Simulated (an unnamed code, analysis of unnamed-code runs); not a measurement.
# LiBr (Fm-3m):H_i (+1), local modes and isotope shifts

Aim: the vibrational modes that H_i brings to LiBr (Fm-3m) at charge +1. Model: a cell of 54 host atoms with 1 H put in, relaxed beforehand.

Calculated with the unnamed code; plane-wave PAW DFT, PBE; finite-displacement force constants among the atoms nearest to a defect, the others at rest.

**1. Starting point**

The cell holds 55 atoms: 27 Li, 27 Br and 1 H. Its edges and angles: a = 11.686 Å, b = 11.686 Å, c = 11.686 Å, α = 60.0°, β = 60.0°, γ = 60.0°. It derives from LiBr (space group Fm-3m). Nearest the centre at fractional (0.417, 0.583, 0.583): Br28 at 1.22 Å, H55 at 1.35 Å, Li35 at 1.71 Å, Br12 at 2.82 Å, Br30 at 3.09 Å, Br16 at 3.10 Å, Br34 at 3.15 Å, Li47 at 3.18 Å. The cell carries charge +1.

The cell's shortest repeat is 11.7 Å.

**2. Vibrational modes, charge +1**

Displacing only the atoms next to the defect is far cheaper than the whole cell and serves for modes that stay there; each atom costs up to six self-consistent solves.

The 9 atoms nearest to the defect's starting centre are displaced in turn, the others stay at rest.

The input, phon.qp1/input.yaml:

```yaml
crystal:
  lattice:
    - [0.0, 8.26332067, 8.26332067]
    - [8.26332067, 0.0, 8.26332067]
    - [8.26332067, 8.26332067, 0.0]
  atoms:
    - { symbol: Li, position: [0.00205414537, 0.00200166988, -0.00278521565] }
    - { symbol: Br, position: [0.1661756825, 0.17311840317, 0.15918050793] }
    - { symbol: Li, position: [0.00356347532, 0.00085343201, 0.33363446601] }
    - { symbol: Br, position: [0.16661838794, 0.16997497568, 0.49654375073] }
    - { symbol: Li, position: [-0.00135103156, 0.00576277784, 0.66213810854] }
    - { symbol: Br, position: [0.1650181273, 0.16495670379, 0.83426380239] }
    - { symbol: Li, position: [-0.01093866024, 0.32076125093, 0.01024013699] }
    - { symbol: Br, position: [0.16616843006, 0.50469209991, 0.15916668628] }
    - { symbol: Li, position: [0.00050476436, 0.33607009832, 0.33051651414] }
    - { symbol: Br, position: [0.16783380716, 0.49905556967, 0.49753007658] }
    - { symbol: Li, position: [-0.00134124009, 0.33660314239, 0.66211137413] }
    - { symbol: Br, position: [0.18928931177, 0.50187069172, 0.80996191611] }
    - { symbol: Li, position: [-0.010819346, 0.68316960813, 0.01011919733] }
    - { symbol: Br, position: [0.16831012136, 0.8346389923, 0.16556984215] }
    - { symbol: Li, position: [0.00362849161, 0.66515636325, 0.33360170535] }
    - { symbol: Br, position: [0.1678263007, 0.8387476821, 0.49748898818] }
    - { symbol: Li, position: [-0.00528867749, 0.67575941348, 0.65687529467] }
    - { symbol: Br, position: [0.16511173442, 0.83892544643, 0.83418751431] }
    - { symbol: Li, position: [0.33718750491, -0.00192026142, 0.00061833928] }
    - { symbol: Br, position: [0.5007625382, 0.16937357049, 0.16368812487] }
    - { symbol: Li, position: [0.33213514822, 0.00590495599, 0.32856084648] }
    - { symbol: Br, position: [0.50417800786, 0.16498750862, 0.49511919902] }
    - { symbol: Li, position: [0.33445863643, 0.00191573601, 0.66483266319] }
    - { symbol: Br, position: [0.50177056058, 0.16510635806, 0.83146429528] }
    - { symbol: Li, position: [0.34243769096, 0.32805820853, 0.00457195456] }
    - { symbol: Br, position: [0.50308927875, 0.49931621118, 0.16987568789] }
    - { symbol: Li, position: [0.33210281307, 0.33656308665, 0.32862449336] }
    - { symbol: Br, position: [0.48097780893, 0.50196050707, 0.51830270334] }
    - { symbol: Li, position: [0.3345138107, 0.29892836833, 0.664766532] }
    - { symbol: Br, position: [0.50179247311, 0.50477145391, 0.83148436624] }
    - { symbol: Li, position: [0.33715845913, 0.66725385648, 0.00064394955] }
    - { symbol: Br, position: [0.50312893479, 0.83092109053, 0.16981564132] }
    - { symbol: Li, position: [0.32675124099, 0.67602916404, 0.32447842231] }
    - { symbol: Br, position: [0.50425667125, 0.83891581945, 0.49505064753] }
    - { symbol: Li, position: [0.3346452941, 0.70493223692, 0.66466576014] }
    - { symbol: Br, position: [0.502742252, 0.83385035963, 0.83268511706] }
    - { symbol: Li, position: [0.66567508911, 0.00308623311, -0.00432565213] }
    - { symbol: Br, position: [0.83444035431, 0.16338056505, 0.16484701308] }
    - { symbol: Li, position: [0.66700121241, 0.00195920452, 0.33229852875] }
    - { symbol: Br, position: [0.82942134658, 0.17298817368, 0.49619186571] }
    - { symbol: Li, position: [0.67067523496, -0.0020161877, 0.66719406915] }
    - { symbol: Br, position: [0.83372320268, 0.16923587068, 0.83096943595] }
    - { symbol: Li, position: [0.66564520087, 0.33877671931, -0.00426111381] }
    - { symbol: Br, position: [0.83450609054, 0.50194649847, 0.16477658493] }
    - { symbol: Li, position: [0.67966047672, 0.32103615749, 0.31962404393] }
    - { symbol: Br, position: [0.82948122741, 0.50457783918, 0.49615911379] }
    - { symbol: Li, position: [0.67482949555, 0.3279578067, 0.67250847942] }
    - { symbol: Br, position: [0.84009499978, 0.49919672842, 0.83312007023] }
    - { symbol: Li, position: [0.66874844188, 0.66782420515, -0.00119881119] }
    - { symbol: Br, position: [0.83450879693, 0.8405503558, 0.16478338378] }
    - { symbol: Li, position: [0.6797401287, 0.68292153749, 0.31955615371] }
    - { symbol: Br, position: [0.83560609378, 0.83453066057, 0.49853747942] }
    - { symbol: Li, position: [0.67076566052, 0.66728595487, 0.66715270409] }
    - { symbol: Br, position: [0.84013761782, 0.83073772766, 0.83311386838] }
    - { symbol: H, position: [0.33512994819, 0.5020070184, 0.66413193526] }
  host:
    repeats: [3, 3, 3]
    atoms:
      - { symbol: Li, position: [0.0, 0.0, 0.0] }
      - { symbol: Br, position: [0.5, 0.5, 0.5] }
total_charge: 1
basis:
  ecutwfc: 420
  xc_grid: 2
hamiltonian:
  xc: pbe
kpoints:
  mp_grid: { grid: [1, 1, 1] }
scf:
  occupations: { method: fermi_dirac, width: 0.01 }
  max_iter: 100
output: {}
checkpoint:
  read: "../qp1.relax_smeared.run"
  write: "../phon.qp1.run"
  compress: false
  write_wavefunctions: false
  write_every: 100000
phonons:
  supercell: [1, 1, 1]
  displaced_sites: [11, 15, 27, 29, 32, 33, 34, 46, 54]
```

Run with:

```bash
$ dft run input.yaml --threads 4 --pin off --max-ram 7536MiB --backend cpu --events-out ev --progress --plain --runs-dir out
```

Numbers of over 12 decimals in the logs are rounded to 6 here.

What it wrote:

```text
[... repeated set-up lines and file paths are left out, and long positions are rounded to six places ...]
Engine: dft, aarch64-unknown-linux-gnu
Pseudopotentials: kind: paw
Pseudopotential: Li, paw, valence charge 3, recommended cutoff 420 eV (normal), Li.paw
Pseudopotential: Br, paw, valence charge 7, recommended cutoff 420 eV (normal), Br.paw
Pseudopotential: H, paw, valence charge 1, recommended cutoff 420 eV (normal), H.paw
Functional definition: PBE
  parameter kappa = 0.804
  parameter beta = 0.066725
  exchange = pbe_x(kappa = kappa, mu = beta*pi^2/3)
  correlation = pbe_c(beta = beta)
Crystal: 55 atoms, lattice volume = 1128.480 Å³
Basis set: ecut = 420 eV, 22123 PW (Γ), exchange–correlation on 160×160×160 points (8 copies of the dense FFT grid, shifted against one another)
Bands: 190, of which v1, the nominal top of the filled ones, is band 135 counted from 1 (134 counted from 0)
Symmetry: 1 space group operations
k-points: 1
Non-local potential: Li, projectors of the file, l = 0: 3, l = 1: 2, l = 2: 1
Non-local potential: Br, projectors of the file, l = 0: 2, l = 1: 2, l = 2: 2
Non-local potential: H, projectors of the file, l = 0: 2, l = 1: 1
PAW form: soft (Blöchl's): semilocal exchange-correlation on the pseudo side does not see the compensation charge
PAW one-centre angular grid: Li, 110 points (default); XC on 64 Gauss nodes
PAW one-centre angular grid: Br, 110 points (default); XC on 64 Gauss nodes
PAW one-centre angular grid: H, 110 points (default); XC on 64 Gauss nodes
Initial density: read from a saved state, or passed on in memory by an earlier SCF of this step, an earlier step, the calling program or the single point that the run made first
Initial wavefunctions: those read from a saved state, or passed on in memory by an earlier step or the calling program
Functional: x = pbe(κ = 0.804, μ = 0.219515), c = pbe(β = 0.066725)
iter 1 solved again at ethr=1.56e-11 eV; its pass at ethr=3.10e-3 eV (dr2=4.22e-8 eV) is discarded
SCF iter   1: F=—  HF=-80772.489852 eV  |F-HF|=—  |Δ(HF+E_count)|=         —  Δρ=1.93e-6  dr2=4.19e-8  ethr=1.56e-11  ⟨swp⟩=1.0  Hψ=529  notcnv=0
preconditioner: auto → Resta (q_TF=auto, 2.150 Å⁻¹)  ε∞=2.9  [insulator: Δε(μ)=4.515 eV  Ē_g=11.680 eV  σ=0.010 eV  W_gap=1.00  n_scr=168 (ndim 8)  ℏωp=16.2 eV  f_vac=0.000  D(μ)=0.00/eV (n_scr^D=0)  ε∞_Penn≈2.9]
SCF iter   2: F=—  HF=-80772.489852 eV  |F-HF|=—  |Δ(HF+E_count)|=   2.48e-8  Δρ=1.13e-6  dr2=1.43e-8  ethr=1.55e-11  ⟨swp⟩=2.0  Hψ=232  notcnv=0
SCF iter   3: F=—  HF=-80772.489852 eV  |F-HF|=—  |Δ(HF+E_count)|=   1.95e-8  Δρ=2.32e-7  dr2=9.91e-10  ethr=5.28e-12  ⟨swp⟩=2.0  Hψ=311  notcnv=0
SCF iter   4: F=-80772.489852 eV  HF=-80772.489852 eV  |F-HF|=2.91e-11  |Δ(HF+E_count)|=   1.02e-9  Δρ=5.65e-8  dr2=3.01e-11  ethr=1.00e-12  ⟨swp⟩=4.0  Hψ=706  notcnv=0
SCF 1 converged in 4 iterations: F = -80772.489852 eV  dr2 = 3.01e-11
[...]
SCF 2 converged in 6 iterations: F = -80772.489847 eV  dr2 = 6.20e-12
[...]
SCF 3 converged in 8 iterations: F = -80772.489844 eV  dr2 = 5.81e-12
[...]
eigensolver tolerance schedule calibrated: the retry pair's looser diagonalisation under-reported the residual by θ = 0.71 (0.10/decade); [...]
[...]
SCF 4 converged in 7 iterations: F = -80772.489847 eV  dr2 = 4.12e-13
[...]
SCF 5 converged in 8 iterations: F = -80772.489844 eV  dr2 = 5.84e-12
[...]
SCF 6 converged in 7 iterations: F = -80772.489843 eV  dr2 = 3.96e-13
[...]
SCF 7 converged in 8 iterations: F = -80772.489848 eV  dr2 = 5.54e-12
[...]
SCF 8 converged in 7 iterations: F = -80772.489851 eV  dr2 = 5.90e-13
[...]
SCF 9 converged in 8 iterations: F = -80772.489824 eV  dr2 = 3.41e-12
[...]
SCF 10 converged in 7 iterations: F = -80772.489848 eV  dr2 = 9.83e-13
[...]
SCF 11 converged in 8 iterations: F = -80772.489846 eV  dr2 = 1.92e-12
[...]
SCF 12 converged in 7 iterations: F = -80772.489832 eV  dr2 = 7.18e-13
[...]
SCF 13 converged in 8 iterations: F = -80772.489844 eV  dr2 = 3.22e-12
[...]
SCF 14 converged in 7 iterations: F = -80772.489847 eV  dr2 = 7.51e-13
[...]
eigensolver tolerance schedule calibrated: the retry pair's looser diagonalisation under-reported the residual by θ = 0.71 (0.10/decade); [...]
[...]
eigensolver tolerance schedule calibrated: the retry pair's looser diagonalisation under-reported the residual by θ = 0.78 (0.11/decade); [...]
[...]
SCF 51 converged in 8 iterations: F = -80772.489851 eV  dr2 = 2.30e-12
[...]
SCF 52 converged in 7 iterations: F = -80772.489846 eV  dr2 = 8.16e-13
[...]
SCF 53 converged in 8 iterations: F = -80772.489850 eV  dr2 = 2.34e-12
[...]
SCF 54 converged in 7 iterations: F = -80772.489850 eV  dr2 = 7.54e-13
[...]
SCF 55 converged in 8 iterations: F = -80772.489848 eV  dr2 = 2.28e-12
SCF converged after 4 iterations
Free energy (F): -80772.489852 eV
Harris-Foulkes:  -80772.489852 eV  (|F-HF|=2.91e-11)
Internal energy: -80772.489852 eV  (E = F + TS)
E sigma→0 (E₀):  -80772.489852 eV
Fermi energy:    4.326970 eV
--- Per-component energies (eV) ---
  E_band       = -2761.467763
  E_kinetic    = 4216.711766
  E_local      = -8505.318231  (includes V_loc(G=0)·N_el)
  E_nonlocal   = 1002.220981
  E_hartree    = 2191.146728
  E_xc         = -7455.291686
  E_vxc        = -3200.396220  (∫ρ·V_xc dr)
  E_paw        = -61225.464312  (= ΣΔE_a)
  E_vpaw       = -656.978925  (= ΣTr[D̂ρ^β])
  E_aug_tail   = -0.000685  (compensation charges beyond the density's cutoff)
  E_ewald      = -10996.494413
  E_smearing   = -0.000000  (= −TS)
  E_closure    = 0.000000  (closes the sum)
  E_deformation_potential = 10.549245  (in the stress; not in F)
  Σ components = -80772.489852   (vs F -80772.489852, Δ=0.00e0)
--- Forces (eV/Å), atoms counted from 1 ---
  atom   1  Li    -0.00044893     0.00007301    -0.00023956
  atom   2  Br     0.00111600    -0.00051334     0.00082577
  [... 9 atoms left out ...]
  atom  12  Br     0.00531460     0.00049088    -0.00240956
  [... 3 atoms left out ...]
  atom  16  Br     0.00078669     0.00056725    -0.00114451
  [... 11 atoms left out ...]
  atom  28  Br    -0.00169188     0.00024833     0.00350925
  [... 1 atom left out ...]
  atom  30  Br     0.00037580    -0.00083927    -0.00133172
  [... 2 atoms left out ...]
  atom  33  Li    -0.00085742     0.00088451     0.00035615
  atom  34  Br     0.00137872    -0.00009583    -0.00113879
  atom  35  Li    -0.00191692    -0.00005159    -0.00111554
  [... 11 atoms left out ...]
  atom  47  Li    -0.00072884    -0.00080996     0.00028254
  [... 3 atoms left out ...]
  atom  51  Li     0.00032343    -0.00004837     0.00096215
  [... 3 atoms left out ...]
  atom  55  H     -0.00196673     0.00007671    -0.00101067
  max |Σ_I F_I| component: 9.76e-6 eV/Å
--- Band table (eV) ---
  k-point 0: bands = ["-42.4497", "-42.4481", "-42.4181", "-42.4180", [... 182 left out ...] "11.1724", "11.2362", "11.2428", "11.2472"]
--- Phonons: 54 displaced members + reference (amplitude 0.0025 Å, Σ member SCF iterations 404) ---
  symmetry images taken by strict's conditions (phonons.symmetry_images: auto; settled by no image being taken that strict refuses)
  force constants formed among 9 of 55 sites (Br 11, Br 15, Br 27, Br 29, Li 32, Br 33, Li 34, Li 46, H 54); the other 46 at rest. The modes move the named sites alone.
  the frequencies, the zero-point energy and the sums are of the block with the acoustic sum rule laid on its rows. Row sums over every site: 1.2e-4 eV/Å² at the most
  transpose residual: 1.3e-4 eV/Å²
  largest component of a force at the reference: 5.3e-3 eV/Å on a named site, 2.8e-3 eV/Å on a site at rest
  frequencies among the named sites at Γ of the cell (cm⁻¹): 39.45 56.57 59.60 60.04 65.22 69.49 74.69 81.60 86.19 86.70 89.58 92.25 92.76 102.72 125.38 186.08 189.59 195.51 205.77 207.05 218.53 228.52 266.40 275.93 644.34 766.24 984.78
  unstable modes among the named sites: 0
  frequencies as built, with no sum rule (cm⁻¹): 39.45 56.57 59.60 60.04 65.22 69.49 74.68 81.60 86.19 86.70 89.58 92.25 92.75 102.72 125.37 186.08 189.58 195.51 205.77 207.05 218.52 228.51 266.40 275.93 644.34 766.25 984.77
  zero-point energy: 0.344118 eV/cell   skipped modes (ω ≤ 0): 0
  not written: the harmonic force-constant file, the file of eigenvectors (these modes' are written with the force constants), the density of states and the dispersion, which are of every site
```

It took 3.6 min on 4 threads of Arm Neoverse V2, shared host; peak memory 1.1 GiB.

Frequencies (cm⁻¹): 39, 57, 60, 60, 65, 69, 75, 82, 86, 87, 90, 92, 93, 103, 125, 186, 190, 196, 206, 207, 219, 229, 266, 276, 644, 766, 985.

The highest modes, neighbours within 0.3 cm⁻¹ together, with the atoms that hold the largest share of the mass-weighted motion:

| mode (cm⁻¹) | modes | mostly on | share |
| --- | --- | --- | --- |
| 985 | 1 | H55 | 0.98 |
| 766 | 1 | H55 | 0.99 |
| 644 | 1 | H55 | 0.99 |
| 276 | 1 | Li35 | 0.85 |
| 266 | 1 | Li35 | 0.97 |
| 229 | 1 | 3 Li atoms | 0.98 |
| 219 | 1 | 2 Li atoms | 0.99 |
| 207 | 1 | 3 Li atoms | 1.00 |
| 206 | 1 | 2 Br atoms | 0.97 |
| 196 | 1 | 2 Li atoms | 1.00 |
| 190 | 1 | 2 Li atoms | 0.97 |
| 186 | 1 | 2 Li atoms | 0.99 |

Displacements in the mode at 985 cm⁻¹, the longest set to 1:

| atom | x | y | z |
| --- | --- | --- | --- |
| H55 | 0.71 | 0.00 | -0.71 |
| Li35 | 0.02 | 0.00 | -0.02 |
| Li33 | 0.00 | -0.02 | 0.00 |
| Li47 | 0.00 | 0.02 | 0.00 |

The same force constants with one atom's mass changed (harmonic; one of equivalent atoms and modes; a selection: the three modes with most weight on each atom were tried, and rows pass where the shift fits the atom's share). 0.113 u is the muon, whose zero-point motion makes the harmonic value poor.

| atom | mass (u) | new mass (u) | mode (cm⁻¹) | with the new mass (cm⁻¹) | old over new |
| --- | --- | --- | --- | --- | --- |
| H55 | 1.008 | 0.113 | 985 | 2907 | 0.339 |
| H55 | 1.008 | 0.113 | 766 | 2275 | 0.337 |
| H55 | 1.008 | 0.113 | 644 | 1914 | 0.337 |
| H55 | 1.008 | 2.014 | 985 | 705 | 1.397 |
| H55 | 1.008 | 2.014 | 766 | 545 | 1.406 |
| H55 | 1.008 | 2.014 | 644 | 458 | 1.407 |
| H55 | 1.008 | 3.016 | 985 | 583 | 1.688 |
| H55 | 1.008 | 3.016 | 766 | 448 | 1.709 |
| H55 | 1.008 | 3.016 | 644 | 376 | 1.714 |
| Li35 | 6.940 | 6.015 | 276 | 294 | 0.939 |
| Li35 | 6.940 | 6.015 | 266 | 286 | 0.933 |
| Li35 | 6.940 | 6.015 | 125 | 133 | 0.945 |

**3. What came out**

* atoms displaced: 9
* highest modes: 985, 766, 644, 276 cm⁻¹
* highest mode lies on: H55, share 0.98

The highest mode among the displaced atoms lies at 985 cm⁻¹, with a share of 0.98 on H55. More than 3 % above the host's highest zone-centre mode (321 cm⁻¹, from a linear-response run of the host's unit cell, which may be at another functional or a lower cutoff, so it is good to some per cent) lie 985 cm⁻¹ (H55), 766 cm⁻¹ (H55), 644 cm⁻¹ (H55). A mode above the host's spectrum can't spread into the crystal, and holding atoms can only lower the highest mode, so that one is local unless the host has higher modes off the zone centre. In the relaxed cell the nearest neighbours of H55 are Br12 at 1.70 Å, Br28 at 1.70 Å and Li35 at 2.37 Å. Deuterium moves the 985 cm⁻¹ mode to 705 cm⁻¹, a ratio of 1.397 against √2 = 1.414 for a hydrogen on a fixed wall. Limits: harmonic modes at zero temperature, the far atoms held, one cell of 55 atoms sampled at the zone centre, and PBE's own bond lengths, which move frequencies by a few per cent.

[Logs are printed without paths, hosts, clocks, repeated set-up lines and the standing remarks that a program may print on its own settings, such as how far it seeks lower states.]

[Hosts, paths, dates, database ids (printed as entryN), source tags and the programs' standing remarks are cut or masked in the printed files.]

[For some hosts the program warned that the k-mesh of the response run may be too coarse for force constants and the static dielectric constant; such warnings are not shown here.]
